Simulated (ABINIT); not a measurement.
# Excitons of KI (Fm-3m): kernels and approximations, part 2 of 3

Aim: follow the lowest exciton of KI (Fm-3m) as the mesh is refined.

ABINIT 10.8.3; PBE and many-body steps on it, plane waves. Known limits of the many-body steps: not at the basis limit; no spin-orbit coupling; bindings not settled in the k mesh.

So far. Step 5 (Excitons): The lowest state lies at 5.140 eV, 0.924 eV under the direct gap. Step 6 (Triplet (no exchange term)): The lowest triplet lies at 5.105 eV; without spin-orbit coupling triplets are dark, so no spectrum is read.

## 7. Beyond Tamm-Dancoff

Level of this step: Bethe-Salpeter equation on PBE with a scissors shift, plane waves, norm-conserving pseudopotentials (ABINIT).

File run.abi:

```
acell 3*1.0 Angstrom
rprim 
  0.000000000000 3.532775000000 3.532775000000
  3.532775000000 0.000000000000 3.532775000000
  3.532775000000 3.532775000000 -0.000000000000
ntypat 2
znucl 19 53
natom 2
typat 1 2
xred 
  0.000000000000 0.000000000000 0.000000000000
  0.500000000000 0.500000000000 0.500000000000
pp_dirpath "pseudos"
pseudos "K.upf, I.upf"
ecut 33
ngkpt 4 4 4
nshiftk 1
shiftk 0 0 0
kptopt 1
chksymbreak 0
istwfk *1
occopt 1
irdwfk 1
optdriver 99
bs_calctype 1
mbpt_sciss 2.102 eV
bs_loband 6
nband 12
bs_exchange_term 1
bs_coulomb_term 11
bs_coupling 1
bs_algorithm 1
bs_freq_mesh 0 10 0.1 eV
zcut 0.15 eV
ecuteps 4
ecutwfn 16.5
inclvkb 2
irdscr 1
indata_prefix "in"
outdata_prefix "out"
tmpdata_prefix "tmp"
```

Launch:

```sh
OMP_NUM_THREADS=1 mpirun -n 4 abinit run.abi > log
```

Numbers of over 12 decimals in the logs are rounded to 6 here.

The log of the run:

```text
.Version 10.8.3 of ABINIT. v10.8.2 released Aug 2026.

 Symmetries : space group Fm -3 m (#225); Bravais cF (face-center cubic)
[... echo of the input left out ...]
== DATASET  1 ==================================================================
-   mpi_nproc: 4, omp_nthreads: 1 (-1 if OMP is not activated)

--- !DatasetInfo
iteration_state: {dtset: 1, }
dimensions: {natom: 2, nkpt: 8, mband: 12, nsppol: 1, nspinor: 1, nspden: 1, mpw: 1924, }
cutoff_energies: {ecut:  16.5, pawecutdg:  -1.0, }
electrons: {nelect:   1.60000000E+01, charge:   0.00000000E+00, occopt:   1.00000000E+00, tsmear:   1.00000000E-02, }

 Exciton: Calculation of dielectric properties by solving the Bethe-Salpeter equation
 in frequency domain and reciprocal space on a transitions basis set.
 Based on a program developed by L. Reining, V. Olevano, F. Sottile,
 S. Albrecht, and G. Onida. Incorporated in ABINIT by M. Giantomassi.

.Using double precision arithmetic ; gwpc =  8

[... cell and pseudopotentials left out ...]
--------------------------------------------------------------------------------

 ==== K-mesh for the wavefunctions ====
 Number of points in the irreducible wedge :     8
[... list of points left out ...]
 Together with 48 symmetry operations and time-reversal symmetry
 yields    64 points in the full Brillouin Zone.

 ==== Q-mesh for the screening function ====
 Number of points in the irreducible wedge :     8
[... list of points left out ...]
 Together with 48 symmetry operations and time-reversal symmetry
 yields    64 points in the full Brillouin Zone.

 vcoul_init : cutoff-mode = AUXILIARY_FUNCTION
 q-points for optical limit:   1
     1)      0.000010    0.000020    0.000030
 setmesh: FFT mesh size selected  =    25x   25x   25
[...]
q = (  1.226886  0.000000  0.000000) [r.l.u.]
 q = (  0.000000  1.226886  0.000000) [r.l.u.]
 q = (  0.000000  0.000000  1.226886) [r.l.u.]
 q = (  0.000000  1.062515  1.062515) [r.l.u.]
 q = (  1.062515  0.000000  1.062515) [r.l.u.]
 q = (  1.062515  1.062515  0.000000) [r.l.u.]
 Number of electrons calculated from density =   15.9979; Expected =   16.0000
 average of density, n =  0.026884
 r_s =    2.0708
 omega_plasma =   15.8161 [eV]

. Writing resonant excitonic Hamiltonian on file out_BSR; file size=   0.00 [Gb].
. Writing coupling excitonic Hamiltonian on file out_BSC; file size=   0.00 [Gb].
. Direct diagonalization of the full excitonic Hamiltonian, Matrix size= 1536
. Using LAPACK sequential version to solve FHv = ev with H positive definite.
 First excitonic eigenvalue:    5.14 [eV].
 Last  excitonic eigenvalue:   10.98 [eV].

 GW  direct gap       6.06  0.00 [eV]
 EXC direct gap       5.14  0.00 [eV]
 EXC binding energy   0.92  0.00 [eV]

 Excitonic eigenvalues up to the GW energy gap [eV]
769 (  5.14  0.00)
770 (  5.14  0.00)
771 (  5.14  0.00)

 Macroscopic dielectric function:
 omega [eV] <KS_RPA_nlf>  <GW_RPA_nlf>  <BSE>
   0.0000   2.6635   0.0000   2.2556   0.0000   2.3733  -0.0000
   0.1000   2.6640   0.0013   2.2558   0.0005   2.3736   0.0009
   0.2000   2.6652   0.0025   2.2563   0.0010   2.3745   0.0017
[...]
0.8000   2.6910   0.0106   2.2667   0.0042   2.3921   0.0072
   0.9000   2.6985   0.0120   2.2697   0.0048   2.3972   0.0082

 Writing KS-RPA macroscopic dielectric function without local fields to file: out_RPA_NLF_MDF
 Writing GW-RPA macroscopic dielectric function without local fields to file: out_GW_NLF_MDF
 Writing EXC Macroscopic dielectric function to file: out_EXC_MDF

== END DATASET(S) ==============================================================
================================================================================

 -outvars: echo values of variables after computation  --------
           etotal      0.0000000000E+00
            nband          12
             nkpt           8
          spgroup         225
 [... the other variables as echoed above ...]

 Calculation completed.
```

Run time: 94 s. Hardware: 4 MPI ranks of Arm Neoverse N1, shared host; peak memory 0.48 GiB; 6.2 min of CPU time.

Numbers from this step:

| Item | Value |
| --- | --- |
| direct gap of the transition levels | 6.064 eV |
| transitions in the window | 768 |
| lowest state | 5.14 eV |
| binding of the lowest state below the direct gap | 0.9240 eV |
| Coulomb term of one mesh cell | 0.8647 eV |

The binding is 1.1 times the screened Coulomb term of one mesh cell (0.86 eV), so it is not shown settled.

The lowest state lies at 5.140 eV, 0.924 eV under the direct gap.

Mean over the three Cartesian directions of q; broadening 0.15 eV; transition window only. Limits: finite bands, cutoff and mesh; no spin-orbit coupling; exciton not shown settled in the k mesh. The ε₂ by photon energy; read off at these points:

| photon energy (eV) | BSE | no electron-hole interaction | Kohn-Sham, no shift |
| --- | --- | --- | --- |
| 0.00 | 0 | 0 | 0 |
| 0.30 | 0.00263 | 0.0016 | 0.0038 |
| 0.50 | 0.00443 | 0.0026 | 0.0064 |
| 0.80 | 0.00723 | 0.0042 | 0.0106 |
| 1.10 | 0.0102 | 0.0059 | 0.0150 |
| 1.40 | 0.0135 | 0.0077 | 0.0201 |
| 1.60 | 0.0160 | 0.00893 | 0.0239 |
| 1.90 | 0.0201 | 0.011 | 0.0307 |
| 2.20 | 0.025 | 0.0132 | 0.0391 |
| 2.40 | 0.0289 | 0.0149 | 0.0462 |
| 2.70 | 0.0359 | 0.0177 | 0.0602 |
| 3.00 | 0.0450 | 0.0209 | 0.0821 |
| 3.20 | 0.0529 | 0.0233 | 0.106 |
| 3.50 | 0.0687 | 0.0276 | 0.185 |
| 3.80 | 0.0928 | 0.0328 | 0.584 |
| 4.10 | 0.134 | 0.0394 | 0.717 |
| 4.30 | 0.182 | 0.0449 | 0.387 |
| 4.60 | 0.345 | 0.0556 | 0.430 |
| 4.90 | 1.07 | 0.0711 | 0.906 |
| 5.10 | 3.28 | 0.0865 | 2.32 |
| 5.40 | 1.24 | 0.127 | 3.79 |
| 5.70 | 1.21 | 0.247 | 3.87 |
| 5.90 | 2.78 | 0.581 | 5.33 |
| 6.10 | 7.24 | 1.11 | 5.55 |
| 6.20 | 5.30 | 0.727 | 3.82 |
| 6.50 | 2.55 | 0.368 | 3.43 |
| 6.80 | 2.83 | 0.517 | 2.70 |
| 6.90 | 3.34 | 0.658 | 2.78 |
| 7.00 | 2.95 | 0.902 | 3.64 |
| 7.30 | 2.99 | 3.81 | 6.59 |
| 7.60 | 1.44 | 3.85 | 4.69 |
| 7.80 | 1.55 | 3.86 | 5.21 |
| 8.10 | 1.61 | 6.47 | 2.71 |
| 8.40 | 2.40 | 2.92 | 3.04 |
| 8.60 | 3.36 | 3.43 | 3.53 |
| 8.90 | 3.86 | 2.71 | 2.01 |
| 9.20 | 3.58 | 4.61 | 0.664 |
| 9.50 | 1.85 | 5.70 | 0.393 |
| 9.70 | 2.45 | 4.69 | 0.393 |
| 10.00 | 3.55 | 4.69 | 0.177 |

## 8. RPA with local fields (no direct term)

run.abi, as its differences from that of step 7:

```diff
@@ -27,8 +27,8 @@
 bs_loband 6
-nband 12
+nband 14
 bs_exchange_term 1
-bs_coulomb_term 11
-bs_coupling 1
-bs_algorithm 1
-bs_freq_mesh 0 10 0.1 eV
+bs_coulomb_term 0
+bs_coupling 0
+bs_algorithm 2
+bs_freq_mesh 0 12 0.1 eV
 zcut 0.15 eV
@@ -38,2 +38,4 @@
 irdscr 1
+bs_haydock_niter 300
+bs_haydock_tol -0.02 0
 indata_prefix "in"
```

The log of the run:

```text
.Version 10.8.3 of ABINIT. v10.8.2 released Aug 2026.

 Symmetries : space group Fm -3 m (#225); Bravais cF (face-center cubic)
[... echo of the input left out ...]
== DATASET  1 ==================================================================
-   mpi_nproc: 4, omp_nthreads: 1 (-1 if OMP is not activated)

--- !DatasetInfo
iteration_state: {dtset: 1, }
dimensions: {natom: 2, nkpt: 8, mband: 14, nsppol: 1, nspinor: 1, nspden: 1, mpw: 1924, }
cutoff_energies: {ecut:  16.5, pawecutdg:  -1.0, }
[...]
0.1000   2.8261   0.0013   2.3862   0.0006   1.6054   0.0205
   0.2000   2.8274   0.0027   2.3868   0.0011   1.6030   0.0409
[...]
0.8000   2.8546   0.0111   2.3979   0.0045   1.5600   0.1509
   0.9000   2.8625   0.0126   2.4011   0.0051   1.5489   0.1661

== END DATASET(S) ==============================================================
================================================================================

 -outvars: echo values of variables after computation  --------
           etotal      0.0000000000E+00
            nband          14
             nkpt           8
          spgroup         225
 [... the other variables as echoed above ...]

 Calculation completed.
```

The job ended after 6.4 s (4 MPI ranks; peak memory 0.37 GiB).

This step gave:

```yaml
direct_gap_of_the_transition_levels: 6.064 eV
transitions_in_the_window: 1152
```

## 9. Dielectric constant by perturbation theory

The response to a uniform field gives ε∞, a yardstick for the screening that GW builds on its mesh.

This step: DFT, PBE, linear response to an electric field, plane waves, norm-conserving pseudopotentials.

File run.abi:

```
acell 3*1.0 Angstrom
rprim 
  0.000000000000 3.532775000000 3.532775000000
  3.532775000000 0.000000000000 3.532775000000
  3.532775000000 3.532775000000 -0.000000000000
ntypat 2
znucl 19 53
natom 2
typat 1 2
xred 
  0.000000000000 0.000000000000 0.000000000000
  0.500000000000 0.500000000000 0.500000000000
pp_dirpath "pseudos"
pseudos "K.upf, I.upf"
ecut 33
ngkpt 6 6 6
nshiftk 1
shiftk 0.5 0.5 0.5
chksymbreak 0
ndtset 3
nband 8
occopt 1
istwfk *1
nstep 60
tolwfr1 1e-18
iscf2 -3
rfelfd2 2
kptopt2 2
getwfk2 1
tolwfr2 1e-18
rfelfd3 3
kptopt3 2
getwfk3 1
getddk3 2
tolvrs3 1e-08
rfdir 1 1 1
nqpt2 1
nqpt3 1
qpt 0 0 0
prtwf3 0
prtden 0
optforces1 0
optstress1 0
kptopt1 1
indata_prefix "in"
outdata_prefix "out"
tmpdata_prefix "tmp"
```

The log of the run:

```text
.Version 10.8.3 of ABINIT. v10.8.2 released Aug 2026.

 DATASET    1 : space group Fm -3 m (#225); Bravais cF (face-center cubic)
[... echo of the input left out ...]
== DATASET  1 ==================================================================
-   mpi_nproc: 4, omp_nthreads: 1 (-1 if OMP is not activated)

--- !DatasetInfo
iteration_state: {dtset: 1, }
dimensions: {natom: 2, nkpt: 28, mband: 8, nsppol: 1, nspinor: 1, nspden: 1, mpw: 5404, }
cutoff_energies: {ecut:  33.0, pawecutdg:  -1.0, }
[...]
(from electric field response)
   if specified in the inputs, charge neutrality has been imposed
     j1       j2             matrix element
  dir pert dir pert     real part    imaginary part

[...]
2    2   3    4        -0.0000000000         0.0000000000
   3    2   3    4        -1.1421909858         0.0000000000

== END DATASET(S) ==============================================================
================================================================================

 -outvars: echo values of variables after computation  --------
          spgroup         225
 [... the other variables as echoed above ...]

 Calculation completed.
```

It took 5.2 min on 4 MPI ranks; peak memory 0.65 GiB.

The field response gives a mean ε∞ of 2.88, which the model screening below takes as its input.

## 10. Model screening

This step: Bethe-Salpeter equation on PBE with a scissors shift, plane waves, norm-conserving pseudopotentials.

File run.abi:

```
acell 3*1.0 Angstrom
rprim 
  0.000000000000 3.532775000000 3.532775000000
  3.532775000000 0.000000000000 3.532775000000
  3.532775000000 3.532775000000 -0.000000000000
ntypat 2
znucl 19 53
natom 2
typat 1 2
xred 
  0.000000000000 0.000000000000 0.000000000000
  0.500000000000 0.500000000000 0.500000000000
pp_dirpath "pseudos"
pseudos "K.upf, I.upf"
ecut 33
ngkpt 4 4 4
nshiftk 1
shiftk 0 0 0
kptopt 1
chksymbreak 0
istwfk *1
occopt 1
irdwfk 1
optdriver 99
bs_calctype 1
mbpt_sciss 2.102 eV
bs_loband 6
nband 14
bs_exchange_term 1
bs_coulomb_term 21
bs_coupling 0
bs_algorithm 2
bs_freq_mesh 0 12 0.1 eV
zcut 0.15 eV
ecuteps 4
ecutwfn 16.5
inclvkb 2
mdf_epsinf 2.88
irdden 1
bs_haydock_niter 300
bs_haydock_tol -0.02 0
indata_prefix "in"
outdata_prefix "out"
tmpdata_prefix "tmp"
```

The log of the run:

```text
.Version 10.8.3 of ABINIT. v10.8.2 released Aug 2026.

 Symmetries : space group Fm -3 m (#225); Bravais cF (face-center cubic)
[... echo of the input left out ...]
== DATASET  1 ==================================================================
-   mpi_nproc: 4, omp_nthreads: 1 (-1 if OMP is not activated)

--- !DatasetInfo
iteration_state: {dtset: 1, }
dimensions: {natom: 2, nkpt: 8, mband: 14, nsppol: 1, nspinor: 1, nspden: 1, mpw: 1924, }
cutoff_energies: {ecut:  16.5, pawecutdg:  -1.0, }
[...]
0.1000   2.8261   0.0013   2.3862   0.0006   2.5545   0.0008
   0.2000   2.8274   0.0027   2.3868   0.0011   2.5554   0.0017
[...]
0.8000   2.8546   0.0111   2.3979   0.0045   2.5725   0.0070
   0.9000   2.8625   0.0126   2.4011   0.0051   2.5775   0.0079

== END DATASET(S) ==============================================================
================================================================================

 -outvars: echo values of variables after computation  --------
           etotal      0.0000000000E+00
            nband          14
             nkpt           8
          spgroup         225
 [... the other variables as echoed above ...]

 Calculation completed.
```

It took 74 s on 4 MPI ranks; peak memory 0.41 GiB.

This step gave:

* direct gap of the transition levels: 6.064 eV
* transitions in the window: 1152
* Coulomb term of one mesh cell: 0.7988 eV

Mean over the three Cartesian directions of q; broadening 0.15 eV; transition window only. Limits: finite bands, cutoff and mesh; no spin-orbit coupling; exciton not shown settled in the k mesh. Table of ε₂ by photon energy; read off at these points:

| photon energy (eV) | BSE | no electron-hole interaction | Kohn-Sham, no shift |
| --- | --- | --- | --- |
| 0.00 | 0 | 0 | 0 |
| 0.30 | 0.00253 | 0.0017 | 0.004 |
| 0.60 | 0.00517 | 0.0033 | 0.0082 |
| 1.00 | 0.00883 | 0.0057 | 0.0142 |
| 1.30 | 0.0119 | 0.0075 | 0.0192 |
| 1.60 | 0.0153 | 0.0095 | 0.0251 |
| 1.90 | 0.0191 | 0.0117 | 0.0321 |
| 2.30 | 0.0252 | 0.0149 | 0.0442 |
| 2.60 | 0.0309 | 0.0177 | 0.057 |
| 2.90 | 0.0380 | 0.0209 | 0.076 |
| 3.20 | 0.0471 | 0.0246 | 0.109 |
| 3.50 | 0.0596 | 0.0291 | 0.188 |
| 3.90 | 0.0857 | 0.0366 | 0.998 |
| 4.20 | 0.120 | 0.044 | 0.484 |
| 4.50 | 0.189 | 0.0539 | 0.388 |
| 4.80 | 0.381 | 0.0678 | 0.666 |
| 5.10 | 1.49 | 0.0895 | 2.33 |
| 5.50 | 1.00 | 0.155 | 3.86 |
| 5.80 | 0.914 | 0.361 | 4.51 |
| 6.10 | 3.01 | 1.11 | 5.57 |
| 6.30 | 7.31 | 0.491 | 2.93 |
| 6.40 | 5.09 | 0.397 | 3.03 |
| 6.80 | 2.41 | 0.524 | 2.77 |
| 7.00 | 3.59 | 0.91 | 3.80 |
| 7.10 | 3.48 | 1.37 | 4.89 |
| 7.40 | 3.18 | 4.25 | 5.91 |
| 7.70 | 1.57 | 3.55 | 5.23 |
| 8.00 | 1.72 | 5.33 | 4.39 |
| 8.40 | 2.37 | 2.94 | 3.61 |
| 8.70 | 3.66 | 3.28 | 4.08 |
| 9.00 | 4.36 | 2.88 | 2.03 |
| 9.30 | 4.26 | 6.1 | 1.62 |
| 9.60 | 2.69 | 5.04 | 1.08 |
| 10.00 | 4.41 | 5.21 | 0.716 |
| 10.20 | 5.34 | 4.07 | 0.360 |
| 10.30 | 4.44 | 3.39 | 0.287 |
| 10.60 | 2.21 | 4.09 | 0.156 |
| 10.90 | 3.02 | 3.60 | 0.105 |
| 11.30 | 1.59 | 1.52 | 0.0742 |
| 11.60 | 0.680 | 1.26 | 0.0601 |
| 11.90 | 0.278 | 0.819 | 0.0500 |

## 11. Empty states on the mesh, 6×6×6 mesh, 22 bands

This step: DFT, PBE, plane waves, norm-conserving pseudopotentials.

File run.abi:

```
acell 3*1.0 Angstrom
rprim 
  0.000000000000 3.532775000000 3.532775000000
  3.532775000000 0.000000000000 3.532775000000
  3.532775000000 3.532775000000 -0.000000000000
ntypat 2
znucl 19 53
natom 2
typat 1 2
xred 
  0.000000000000 0.000000000000 0.000000000000
  0.500000000000 0.500000000000 0.500000000000
pp_dirpath "pseudos"
pseudos "K.upf, I.upf"
ecut 33
ngkpt 6 6 6
nshiftk 1
shiftk 0.11 0.21 0.31
kptopt 3
chksymbreak 0
iscf -2
irdden 1
istwfk *1
nband 22
nbdbuf 4
tolwfr 1e-09
nstep 60
prtvol 0
indata_prefix "in"
outdata_prefix "out"
tmpdata_prefix "tmp"
```

The log of the run:

```text
.Version 10.8.3 of ABINIT. v10.8.2 released Aug 2026.

 Symmetries : space group Fm -3 m (#225); Bravais cF (face-center cubic)
[... echo of the input left out ...]
== DATASET  1 ==================================================================
-   mpi_nproc: 4, omp_nthreads: 1 (-1 if OMP is not activated)

--- !DatasetInfo
iteration_state: {dtset: 1, }
dimensions: {natom: 2, nkpt: 216, mband: 22, nsppol: 1, nspinor: 1, nspden: 1, mpw: 5410, }
cutoff_energies: {ecut:  33.0, pawecutdg:  -1.0, }
[...]
-1.04299   -0.43628   -0.43617   -0.43616   -0.38145    0.00302    0.00409    0.00411
   0.15192    0.24233    0.24431    0.24475    0.27036    0.27100    0.36850    0.46347
   0.46556    0.47064    0.48146    0.49032    0.49180    0.55729
 prteigrs : prtvol=0 or 1, do not print more k-points.

== END DATASET(S) ==============================================================
================================================================================

 -outvars: echo values of variables after computation  --------
            nband          22
             nkpt         216
          spgroup         225
 [... the other variables as echoed above ...]

 Calculation completed.
```

Run time: 3.3 min. Hardware: 4 MPI ranks; peak memory 0.67 GiB.

Numbers from this step:

* gap: 4.022 eV
* k of the valence top: 0.0183, 0.035, 0.0517
* k of the conduction bottom: 0.0183, 0.035, 0.0517
* least direct gap: 4.022 eV
* k points computed: 216
* lowest point of the top converged band, above the valence top: 11.32 eV

On this mesh the gap is 4.022 eV.

## 12. Denser, shifted k mesh (6×6×6)

This step: Bethe-Salpeter equation on PBE with a scissors shift, plane waves, norm-conserving pseudopotentials.

run.abi, as its differences from that of step 11:

```diff
@@ -20,10 +20,23 @@
 chksymbreak 0
-iscf -2
+istwfk *1
+occopt 1
+irdwfk 1
+optdriver 99
+bs_calctype 1
+mbpt_sciss 2.102 eV
+bs_loband 6
+nband 14
+bs_exchange_term 1
+bs_coulomb_term 21
+bs_coupling 0
+bs_algorithm 2
+bs_freq_mesh 0 12 0.1 eV
+zcut 0.15 eV
+ecuteps 3
+ecutwfn 16.5
+inclvkb 2
+mdf_epsinf 2.88
 irdden 1
-istwfk *1
-nband 22
-nbdbuf 4
-tolwfr 1e-09
-nstep 60
-prtvol 0
+bs_haydock_niter 300
+bs_haydock_tol -0.02 0
 indata_prefix "in"
```

The log of the run:

```text
.Version 10.8.3 of ABINIT. v10.8.2 released Aug 2026.

 Symmetries : space group Fm -3 m (#225); Bravais cF (face-center cubic)
[... echo of the input left out ...]
== DATASET  1 ==================================================================
-   mpi_nproc: 4, omp_nthreads: 1 (-1 if OMP is not activated)

--- !DatasetInfo
iteration_state: {dtset: 1, }
dimensions: {natom: 2, nkpt: 216, mband: 14, nsppol: 1, nspinor: 1, nspden: 1, mpw: 1923, }
cutoff_energies: {ecut:  16.5, pawecutdg:  -1.0, }
[...]
0.1000   2.7897   0.0012   2.3639   0.0005   2.5924   0.0009
   0.2000   2.7910   0.0025   2.3644   0.0011   2.5933   0.0018
[...]
0.8000   2.8163   0.0103   2.3750   0.0043   2.6115   0.0074
   0.9000   2.8237   0.0117   2.3781   0.0049   2.6167   0.0084

== END DATASET(S) ==============================================================
================================================================================

 -outvars: echo values of variables after computation  --------
           etotal      0.0000000000E+00
            nband          14
             nkpt         216
          spgroup         225
 [... the other variables as echoed above ...]

 Calculation completed.
```

The job ended after 10 min (4 MPI ranks; peak memory 2.5 GiB).

Numbers from this step:

* direct gap of the transition levels: 6.124 eV
* transitions in the window: 3888
* Coulomb term of one mesh cell: 0.5325 eV

The ε₂ has structure finer than the step of the table below, so its rows give means over 0.5 eV, whole bins alone (the curve runs from 0 to 11.9 eV). Peaks (eV: height): BSE 5.90: 3.91, 6.70: 6.82, 9.00: 4.88; no electron-hole interaction 8.20: 5.65, 9.80: 5.45; Kohn-Sham, no shift 6.10: 5.65, 7.70: 5.45.

Mean over the three Cartesian directions of q; broadening 0.15 eV; transition window only. Limits: finite bands, cutoff and mesh; no spin-orbit coupling; exciton not shown settled in the k mesh. Table of ε₂ by photon energy; means over each step:

| photon energy (eV) | BSE | no electron-hole interaction | Kohn-Sham, no shift |
| --- | --- | --- | --- |
| 0.5 | 0.00455 | 0.00266 | 0.00634 |
| 1.0 | 0.00941 | 0.00544 | 0.0132 |
| 1.5 | 0.0149 | 0.00847 | 0.0214 |
| 2.0 | 0.0216 | 0.0119 | 0.0318 |
| 2.5 | 0.0304 | 0.0159 | 0.0464 |
| 3.0 | 0.0426 | 0.0209 | 0.0702 |
| 3.5 | 0.0614 | 0.0273 | 0.124 |
| 4.0 | 0.0944 | 0.0360 | 0.344 |
| 4.5 | 0.167 | 0.0487 | 0.826 |
| 5.0 | 0.461 | 0.0691 | 1.35 |
| 5.5 | 2.27 | 0.112 | 3.32 |
| 6.0 | 3.19 | 0.296 | 5.18 |
| 6.5 | 4.35 | 0.682 | 4.83 |
| 7.0 | 3.68 | 1.27 | 3.95 |
| 7.5 | 2.43 | 2.71 | 4.66 |
| 8.0 | 2.61 | 5.00 | 4.53 |
| 8.5 | 3.31 | 5.07 | 3.41 |
| 9.0 | 4.65 | 4.04 | 2.76 |
| 9.5 | 3.43 | 4.37 | 1.50 |
| 10.0 | 3.16 | 4.88 | 0.621 |
| 10.5 | 2.14 | 3.46 | 0.194 |
| 11.0 | 1.15 | 2.96 | 0.0988 |
| 11.5 | 0.461 | 1.78 | 0.0658 |

(Part 2 of 3 ends here.)

[Paths, hosts, dates, memory and timing lines, banners, echoed tables and standing remarks are left out of the program output.]

[Logs are printed without paths, hosts, clocks, repeated set-up lines and the standing remarks that a program may print on its own settings, such as how far it seeks lower states.]

[Runs of the session that timed out or met a known fault of the program may be left out.]

[Hosts, paths, dates, database ids (printed as entryN), source tags and the programs' standing remarks are cut or masked in the printed files.]

[G0W0 gaps are taken among the corrected bands and points alone; a level outside them can change the order at an edge.]

[Where the unnamed code stands beside ABINIT at settings called matched, ABINIT's density can come from a denser mesh and the files from another edition; pairs whose starting gaps differed by over 0.03 eV were left out, so agreement reads better than it is.]
